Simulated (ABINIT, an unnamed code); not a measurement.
# Quasiparticle gap of LiCl (P6_3mc) in ABINIT, part 2 of 3

Aim: the G0W0 gap of LiCl (P6_3mc) on LDA, step by step.

ABINIT 10.8.3; LDA and many-body steps on it, plane waves. Known limits of the many-body steps: not at the basis limit; coarse k mesh.

So far. Step 2 (Ground state): The gap is direct, at Γ.

### 3. Bands along the symmetry lines

Level of this step: DFT, LDA, plane waves, norm-conserving pseudopotentials (ABINIT).

The cheap functional maps the bands first; the places of the edges decide which points the dearer methods must see.

Contents of run.abi:

```
acell 3*1.0 Angstrom
rprim 
  3.924882208329 0.000000000018 0.000000000000
  -1.962441104180 3.399047699266 0.000000000000
  0.000000000000 0.000000000000 6.357161000000
ntypat 2
znucl 3 17
natom 4
typat 1 1 2 2
xred 
  0.666666666667 0.333333333333 0.876017000000
  0.333333333333 0.666666666667 0.376017000000
  0.666666666667 0.333333333333 0.498984000000
  0.333333333333 0.666666666667 0.998984000000
pp_dirpath "pseudos"
pseudos "Li.upf, Cl.upf"
ecut 33
iscf -2
irdden 1
kptopt 0
nkpt 75
kpt 
  0.00000000 0.00000000 0.00000000
  0.06250000 0.00000000 0.00000000
  0.12500000 0.00000000 0.00000000
  0.18750000 0.00000000 0.00000000
  0.25000000 0.00000000 0.00000000
  0.31250000 0.00000000 0.00000000
  0.37500000 0.00000000 0.00000000
  0.43750000 0.00000000 0.00000000
  0.50000000 0.00000000 0.00000000
  0.47916667 0.04166667 0.00000000
  0.45833333 0.08333333 0.00000000
  0.43750000 0.12500000 0.00000000
  0.41666666 0.16666666 0.00000000
  0.39583333 0.20833333 0.00000000
  0.37500000 0.25000000 0.00000000
  0.35416666 0.29166666 0.00000000
  0.33333333 0.33333333 0.00000000
  0.29166666 0.29166666 0.00000000
  0.25000000 0.25000000 0.00000000
  0.20833333 0.20833333 0.00000000
  0.16666666 0.16666666 0.00000000
  0.12500000 0.12500000 0.00000000
  0.08333333 0.08333333 0.00000000
  0.04166667 0.04166667 0.00000000
  0.00000000 0.00000000 0.00000000
  0.00000000 0.00000000 0.06250000
  0.00000000 0.00000000 0.12500000
  0.00000000 0.00000000 0.18750000
  0.00000000 0.00000000 0.25000000
  0.00000000 0.00000000 0.31250000
  0.00000000 0.00000000 0.37500000
  0.00000000 0.00000000 0.43750000
  0.00000000 0.00000000 0.50000000
  0.06250000 0.00000000 0.50000000
  0.12500000 0.00000000 0.50000000
  0.18750000 0.00000000 0.50000000
  0.25000000 0.00000000 0.50000000
  0.31250000 0.00000000 0.50000000
  0.37500000 0.00000000 0.50000000
  0.43750000 0.00000000 0.50000000
  0.50000000 0.00000000 0.50000000
  0.47916667 0.04166667 0.50000000
  0.45833333 0.08333333 0.50000000
  0.43750000 0.12500000 0.50000000
  0.41666666 0.16666666 0.50000000
  0.39583333 0.20833333 0.50000000
  0.37500000 0.25000000 0.50000000
  0.35416666 0.29166666 0.50000000
  0.33333333 0.33333333 0.50000000
  0.29166666 0.29166666 0.50000000
  0.25000000 0.25000000 0.50000000
  0.20833333 0.20833333 0.50000000
  0.16666666 0.16666666 0.50000000
  0.12500000 0.12500000 0.50000000
  0.08333333 0.08333333 0.50000000
  0.04166667 0.04166667 0.50000000
  0.00000000 0.00000000 0.50000000
  0.50000000 0.00000000 0.50000000
  0.50000000 0.00000000 0.43750000
  0.50000000 0.00000000 0.37500000
  0.50000000 0.00000000 0.31250000
  0.50000000 0.00000000 0.25000000
  0.50000000 0.00000000 0.18750000
  0.50000000 0.00000000 0.12500000
  0.50000000 0.00000000 0.06250000
  0.50000000 -0.00000000 0.00000000
  0.33333333 0.33333333 0.50000000
  0.33333333 0.33333333 0.43750000
  0.33333333 0.33333333 0.37500000
  0.33333333 0.33333333 0.31250000
  0.33333333 0.33333333 0.25000000
  0.33333333 0.33333333 0.18750000
  0.33333333 0.33333333 0.12500000
  0.33333333 0.33333333 0.06250000
  0.33333333 0.33333333 0.00000000
istwfk *1
nband 17
nbdbuf 2
tolwfr 1e-08
nstep 40
prtwf 0
prtvol 0
indata_prefix "in"
outdata_prefix "out"
tmpdata_prefix "tmp"
```

On the command line:

```
OMP_NUM_THREADS=1 mpirun -n 4 abinit run.abi > log
```

Numbers of over 12 decimals in the logs are rounded to 6 here.

What it wrote:

```text
.Version 10.8.3 of ABINIT. v10.8.2 released Aug 2026.

 Symmetries : space group P6_3 m c (#186); Bravais hP (primitive hexag.)
[... echo of the input left out ...]
== DATASET  1 ==================================================================
-   mpi_nproc: 4, omp_nthreads: 1 (-1 if OMP is not activated)

--- !DatasetInfo
iteration_state: {dtset: 1, }
dimensions: {natom: 4, nkpt: 75, mband: 17, nsppol: 1, nspinor: 1, nspden: 1, mpw: 5239, }
cutoff_energies: {ecut:  33.0, pawecutdg:  -1.0, }
electrons: {nelect:   2.00000000E+01, charge:   0.00000000E+00, occopt:   1.00000000E+00, tsmear:   1.00000000E-02, }

 Real(R)+Recip(G) space primitive vectors, cartesian coordinates (Bohr,Bohr^-1):
 R(1)=  7.4169525  0.0000000  0.0000000  G(1)=  0.1348263  0.0778420  0.0000000
 R(2)= -3.7084762  6.4232692  0.0000000  G(2)=  0.0000000  0.1556840  0.0000000
 R(3)=  0.0000000  0.0000000 12.0132932  G(3)=  0.0000000  0.0000000  0.0832411
 Unit cell volume ucvol=  5.7232629E+02 bohr^3
 Angles (23,13,12)=  9.00000000E+01  9.00000000E+01  1.20000000E+02 degrees

 getcut: wavevector=  0.0000  0.0000  0.0000  ngfft=  40  40  64
         ecut(hartree)=     33.000   => boxcut(ratio)=   2.06014

--- Pseudopotential description ------------------------------------------------
- Li Generated using ONCVPSP code by D. R. Hamann
-  3.00000   3.00000  180309                  znucl, zion, pspdat
12 -1012 1 -1 1944                            pspcod,pspxc,lmax,lloc,mmax
     nproj     2     2     0
  pspatm : epsatm=    2.61415252
         --- l  ekb(1:nproj) -->
             0   -4.854561   -1.448487
             1   -2.179236   -0.444438
 pspatm: atomic psp has been read  and splines computed

- Cl Generated using ONCVPSP code by D. R. Hamann
- 17.00000   7.00000  180309                  znucl, zion, pspdat
12 -1012 2 -1 1016                            pspcod,pspxc,lmax,lloc,mmax
     nproj     2     2     2
  pspatm : epsatm=    8.88507506
         --- l  ekb(1:nproj) -->
             0    8.195043    0.715728
[...]
pspatm: atomic psp has been read  and splines computed

--------------------------------------------------------------------------------

================================================================================
 prteigrs : about to open file out_EIG
 Non-SCF case, kpt    1 (  0.00000  0.00000  0.00000), residuals and eigenvalues=
  1.77E-09  6.33E-09  2.57E-09  1.72E-09  2.71E-09  2.18E-09  5.86E-09  3.07E-09
  8.78E-09  3.59E-09  6.36E-09  8.02E-09  4.11E-09  5.65E-09  6.94E-09  2.89E-05
  9.94E-09
 -1.6053E+00 -1.6052E+00 -5.2930E-01 -5.1867E-01 -1.4075E-01 -7.7974E-02
 -7.7974E-02 -6.6453E-02 -6.6453E-02 -6.5774E-02  1.3700E-01  2.2101E-01
  2.8893E-01  2.8893E-01  3.0149E-01  3.1746E-01  3.2258E-01
 Non-SCF case, kpt    2 (  0.06250  0.00000  0.00000), residuals and eigenvalues=
[...]
Non-SCF case, kpt   74 (  0.33333  0.33333  0.06250), residuals and eigenvalues=
[...]
2.8332E-01  2.8332E-01  3.3208E-01  3.3208E-01  3.7118E-01
 Non-SCF case, kpt   75 (  0.33333  0.33333  0.00000), residuals and eigenvalues=
[...]
-1.6052E+00 -1.6052E+00 -5.1668E-01 -5.1668E-01 -1.3052E-01 -1.0964E-01
 -1.0964E-01 -1.0073E-01 -9.4809E-02 -9.4809E-02  2.0440E-01  2.6555E-01
  2.8667E-01  2.8667E-01  3.2967E-01  3.2967E-01  3.7056E-01

--- !ResultsGS
iteration_state: {dtset: 1, }
comment   : Summary of ground state results
lattice_vectors:
- [  7.4169525,   0.0000000,   0.0000000, ]
- [ -3.7084762,   6.4232692,   0.0000000, ]
- [  0.0000000,   0.0000000,  12.0132932, ]
lattice_lengths: [   7.41695,    7.41695,   12.01329, ]
lattice_angles: [ 90.000,  90.000, 120.000, ] # degrees, (23, 13, 12)
lattice_volume:   5.7232629E+02
convergence: {deltae:  0.000E+00, res2:  0.000E+00, residm:  9.995E-09, diffor:  0.000E+00, }
etotal    :  -4.73006987E+01
entropy   :   0.00000000E+00
fermie    :  -6.57742640E-02
cartesian_stress_tensor: null
pressure_GPa: null
xred      :
- [  6.6667E-01,   3.3333E-01,   8.7602E-01, Li]
- [  3.3333E-01,   6.6667E-01,   3.7602E-01, Li]
- [  6.6667E-01,   3.3333E-01,   4.9898E-01, Cl]
- [  3.3333E-01,   6.6667E-01,   9.9898E-01, Cl]
cartesian_forces: null
force_length_stats: {min: null, max: null, mean: null, }

 Integrated electronic density in atomic spheres:
 ------------------------------------------------
 Atom  Sphere_radius  Integrated_density
[...]
================================================================================

 ----iterations are completed or convergence reached----

 Mean square residual over all n,k,spin=   51.917E-10; max=  99.949E-10
 reduced coordinates (array xred) for    4 atoms
[...]
0.666666666667      0.333333333333      0.498984000000
       0.333333333333      0.666666666667      0.998984000000

 cartesian coordinates (angstrom) at end:
    1      1.962441     1.133016     5.568981
    2     -1.033e-11     2.266032     2.390401
    3      1.962441     1.133016     3.172122
    4     -1.033e-11     2.266032     6.350702
 length scales=  1.889726125908  1.889726125908  1.889726125908 bohr
              =  1.000000000000  1.000000000000  1.000000000000 angstroms
 prteigrs : about to open file out_EIG
 Eigenvalues (hartree) for nkpt=  75  k points:
 kpt#   1, nband= 17, wtk=  1.00000, kpt=  0.0000  0.0000  0.0000 (reduced coord)
[...]
kpt#   2, nband= 17, wtk=  1.00000, kpt=  0.0625  0.0000  0.0000 (reduced coord)
[...]
kpt#   3, nband= 17, wtk=  1.00000, kpt=  0.1250  0.0000  0.0000 (reduced coord)
[...]
kpt#  74, nband= 17, wtk=  1.00000, kpt=  0.3333  0.3333  0.0625 (reduced coord)
[...]
0.37118
 kpt#  75, nband= 17, wtk=  1.00000, kpt=  0.3333  0.3333  0.0000 (reduced coord)
  -1.60517   -1.60517   -0.51668   -0.51668   -0.13052   -0.10964   -0.10964   -0.10073
  -0.09481   -0.09481    0.20440    0.26555    0.28667    0.28667    0.32967    0.32967
   0.37056

== END DATASET(S) ==============================================================
================================================================================

 -outvars: echo values of variables after computation  --------
            nband          17
             nkpt          75
          spgroup         186
 [... the other variables as echoed above ...]

 Calculation completed.
```

Numbers from this step:

| Quantity | Value |
| --- | --- |
| gap | 5.518 eV |
| k of the valence top | 0, 0, 0 |
| k of the conduction bottom | 0, 0, 0 |
| least direct gap | 5.518 eV |

The gap is 5.518 eV, as in the run before at this level.

The electronic bands at the labelled points (eV, zero at the top of the highest filled band):

```
    point  band 7  band 8  band 9  band 10  band 11  band 12  band 13  band 14
        Γ   -0.33   -0.02   -0.02     0.00     5.52     7.80     9.65     9.65
  halfway   -0.80   -0.62   -0.18    -0.15     6.65     8.53     8.84     9.86
        M   -1.12   -0.86   -0.57    -0.30     7.44     7.60     8.70     9.94
  halfway   -1.15   -0.93   -0.66    -0.54     7.49     8.24     8.83     9.97
        K   -1.19   -0.95   -0.79    -0.79     7.35     9.02     9.59     9.59
  halfway   -1.05   -0.59   -0.33    -0.24     7.01     8.45     9.29     9.32
        Γ   -0.33   -0.02   -0.02     0.00     5.52     7.80     9.65     9.65
  halfway   -0.29   -0.29   -0.07    -0.07     5.94     7.56     9.67     9.67
        A   -0.18   -0.18   -0.18    -0.18     6.83     6.83     9.83     9.83
  halfway   -0.58   -0.58   -0.40    -0.40     7.20     7.20     9.43     9.43
        L   -0.60   -0.60   -0.58    -0.58     7.00     7.00     9.56     9.56
  halfway   -0.97   -0.97   -0.44    -0.44     7.47     7.47     9.37     9.37
        H   -1.39   -1.39   -0.41    -0.41     8.33     8.33     8.45     8.45
  halfway   -0.68   -0.68   -0.44    -0.44     7.37     7.37     9.33     9.33
        A   -0.18   -0.18   -0.18    -0.18     6.83     6.83     9.83     9.83
jump to L   -0.60   -0.60   -0.58    -0.58     7.00     7.00     9.56     9.56
  halfway   -0.91   -0.79   -0.49    -0.39     7.02     7.43     9.52     9.58
        M   -1.12   -0.86   -0.57    -0.30     7.44     7.60     8.70     9.94
jump to H   -1.39   -1.39   -0.41    -0.41     8.33     8.33     8.45     8.45
  halfway   -1.37   -1.09   -0.57    -0.57     7.71     8.81     8.81     8.92
        K   -1.19   -0.95   -0.79    -0.79     7.35     9.02     9.59     9.59
```

### 4. Empty states on the mesh, 3×3×2 mesh, 74 bands

The sums over transitions need many empty states on a uniform mesh; this step solves for them.

Contents of run.abi:

```
acell 3*1.0 Angstrom
rprim 
  3.924882208329 0.000000000018 0.000000000000
  -1.962441104180 3.399047699266 0.000000000000
  0.000000000000 0.000000000000 6.357161000000
ntypat 2
znucl 3 17
natom 4
typat 1 1 2 2
xred 
  0.666666666667 0.333333333333 0.876017000000
  0.333333333333 0.666666666667 0.376017000000
  0.666666666667 0.333333333333 0.498984000000
  0.333333333333 0.666666666667 0.998984000000
pp_dirpath "pseudos"
pseudos "Li.upf, Cl.upf"
ecut 33
ngkpt 3 3 2
nshiftk 1
shiftk 0 0 0
kptopt 1
chksymbreak 0
iscf -2
irdden 1
istwfk *1
nband 74
nbdbuf 6
tolwfr 1e-09
nstep 60
prtvol 0
indata_prefix "in"
outdata_prefix "out"
tmpdata_prefix "tmp"
```

What it wrote:

```text
.Version 10.8.3 of ABINIT. v10.8.2 released Aug 2026.

 Symmetries : space group P6_3 m c (#186); Bravais hP (primitive hexag.)
[... echo of the input left out ...]
== DATASET  1 ==================================================================
-   mpi_nproc: 4, omp_nthreads: 1 (-1 if OMP is not activated)

--- !DatasetInfo
iteration_state: {dtset: 1, }
dimensions: {natom: 4, nkpt: 6, mband: 74, nsppol: 1, nspinor: 1, nspden: 1, mpw: 5228, }
cutoff_energies: {ecut:  33.0, pawecutdg:  -1.0, }
electrons: {nelect:   2.00000000E+01, charge:   0.00000000E+00, occopt:   1.00000000E+00, tsmear:   1.00000000E-02, }

 Real(R)+Recip(G) space primitive vectors, cartesian coordinates (Bohr,Bohr^-1):
 R(1)=  7.4169525  0.0000000  0.0000000  G(1)=  0.1348263  0.0778420  0.0000000
 R(2)= -3.7084762  6.4232692  0.0000000  G(2)=  0.0000000  0.1556840  0.0000000
 R(3)=  0.0000000  0.0000000 12.0132932  G(3)=  0.0000000  0.0000000  0.0832411
 Unit cell volume ucvol=  5.7232629E+02 bohr^3
 Angles (23,13,12)=  9.00000000E+01  9.00000000E+01  1.20000000E+02 degrees

 getcut: wavevector=  0.0000  0.0000  0.0000  ngfft=  40  40  64
         ecut(hartree)=     33.000   => boxcut(ratio)=   2.06014

--- Pseudopotential description ------------------------------------------------
- Li Generated using ONCVPSP code by D. R. Hamann
-  3.00000   3.00000  180309                  znucl, zion, pspdat
12 -1012 1 -1 1944                            pspcod,pspxc,lmax,lloc,mmax
     nproj     2     2     0
  pspatm : epsatm=    2.61415252
         --- l  ekb(1:nproj) -->
             0   -4.854561   -1.448487
             1   -2.179236   -0.444438
 pspatm: atomic psp has been read  and splines computed

- Cl Generated using ONCVPSP code by D. R. Hamann
- 17.00000   7.00000  180309                  znucl, zion, pspdat
12 -1012 2 -1 1016                            pspcod,pspxc,lmax,lloc,mmax
     nproj     2     2     2
  pspatm : epsatm=    8.88507506
         --- l  ekb(1:nproj) -->
             0    8.195043    0.715728
[...]
pspatm: atomic psp has been read  and splines computed

--------------------------------------------------------------------------------

================================================================================
 prteigrs : about to open file out_EIG
 Non-SCF case, kpt    1 (  0.00000  0.00000  0.00000), residuals and eigenvalues=
  7.27E-10  6.64E-10  1.80E-10  2.49E-10  4.23E-10  2.05E-10  4.84E-10  2.01E-10
  3.90E-10  1.46E-10  7.93E-11  1.04E-10  1.11E-10  4.41E-10  2.29E-10  1.96E-10
  1.32E-10  2.35E-10  7.10E-11  1.09E-10  9.81E-11  2.79E-10  3.26E-10  1.67E-10
[...]
1.04E-04  1.15E-05
 -1.6053E+00 -1.6052E+00 -5.2930E-01 -5.1867E-01 -1.4075E-01 -7.7974E-02
 -7.7974E-02 -6.6453E-02 -6.6453E-02 -6.5774E-02  1.3700E-01  2.2101E-01
  2.8893E-01  2.8893E-01  3.0149E-01  3.1708E-01  3.2258E-01  3.2258E-01
[...]
1.4306E+00  1.4578E+00  1.4578E+00  1.4660E+00  1.4765E+00  1.4913E+00
  1.4913E+00  1.4961E+00  1.4961E+00  1.5457E+00  1.5698E+00  1.5916E+00
  1.5921E+00  1.6136E+00
 prteigrs : prtvol=0 or 1, do not print more k-points.

--- !ResultsGS
iteration_state: {dtset: 1, }
comment   : Summary of ground state results
lattice_vectors:
- [  7.4169525,   0.0000000,   0.0000000, ]
- [ -3.7084762,   6.4232692,   0.0000000, ]
- [  0.0000000,   0.0000000,  12.0132932, ]
lattice_lengths: [   7.41695,    7.41695,   12.01329, ]
lattice_angles: [ 90.000,  90.000, 120.000, ] # degrees, (23, 13, 12)
lattice_volume:   5.7232629E+02
convergence: {deltae:  0.000E+00, res2:  0.000E+00, residm:  9.667E-10, diffor:  0.000E+00, }
etotal    :  -4.73006987E+01
entropy   :   0.00000000E+00
fermie    :  -6.57742640E-02
cartesian_stress_tensor: null
pressure_GPa: null
xred      :
- [  6.6667E-01,   3.3333E-01,   8.7602E-01, Li]
- [  3.3333E-01,   6.6667E-01,   3.7602E-01, Li]
- [  6.6667E-01,   3.3333E-01,   4.9898E-01, Cl]
- [  3.3333E-01,   6.6667E-01,   9.9898E-01, Cl]
cartesian_forces: null
force_length_stats: {min: null, max: null, mean: null, }

 Integrated electronic density in atomic spheres:
 ------------------------------------------------
 Atom  Sphere_radius  Integrated_density
[...]
================================================================================

 ----iterations are completed or convergence reached----

 Mean square residual over all n,k,spin=   37.341E-11; max=  96.665E-11
 reduced coordinates (array xred) for    4 atoms
[...]
0.666666666667      0.333333333333      0.498984000000
       0.333333333333      0.666666666667      0.998984000000

 cartesian coordinates (angstrom) at end:
    1      1.962441     1.133016     5.568981
    2     -1.033e-11     2.266032     2.390401
    3      1.962441     1.133016     3.172122
    4     -1.033e-11     2.266032     6.350702
 length scales=  1.889726125908  1.889726125908  1.889726125908 bohr
              =  1.000000000000  1.000000000000  1.000000000000 angstroms
 prteigrs : about to open file out_EIG
 Eigenvalues (hartree) for nkpt=   6  k points:
 kpt#   1, nband= 74, wtk=  0.05556, kpt=  0.0000  0.0000  0.0000 (reduced coord)
[...]
1.39697    1.39697    1.42399    1.43057    1.43057    1.45778    1.45778    1.46600
   1.47651    1.49131    1.49131    1.49606    1.49606    1.54567    1.56978    1.59161
   1.59207    1.61365
 prteigrs : prtvol=0 or 1, do not print more k-points.

== END DATASET(S) ==============================================================
================================================================================

 -outvars: echo values of variables after computation  --------
            nband          74
             nkpt           6
          spgroup         186
 [... the other variables as echoed above ...]

 Calculation completed.
```

This step gave:

```
gap                                                           : 5.518 eV
k of the valence top                                          : 0, 0, 0
k of the conduction bottom                                    : 0, 0, 0
least direct gap                                              : 5.518 eV
k points computed                                             : 6
lowest point of the top converged band, above the valence top : 41.18 eV
```

On this mesh the gap is 5.518 eV.

(Part 2 of 3 ends here.)

[Paths, hosts, dates, memory and timing lines, banners, echoed tables and standing remarks are left out of the program output.]

[Logs are printed without paths, hosts, clocks, repeated set-up lines and the standing remarks that a program may print on its own settings, such as how far it seeks lower states.]

[Runs of the session that timed out or met a known fault of the program may be left out.]

[Hosts, paths, dates, database ids (printed as entryN), source tags and the programs' standing remarks are cut or masked in the printed files.]

[G0W0 gaps are taken among the corrected bands and points alone; a level outside them can change the order at an edge.]

[Where the unnamed code stands beside ABINIT at settings called matched, ABINIT's density can come from a denser mesh and the files from another edition; pairs whose starting gaps differed by over 0.03 eV were left out, so agreement reads better than it is.]
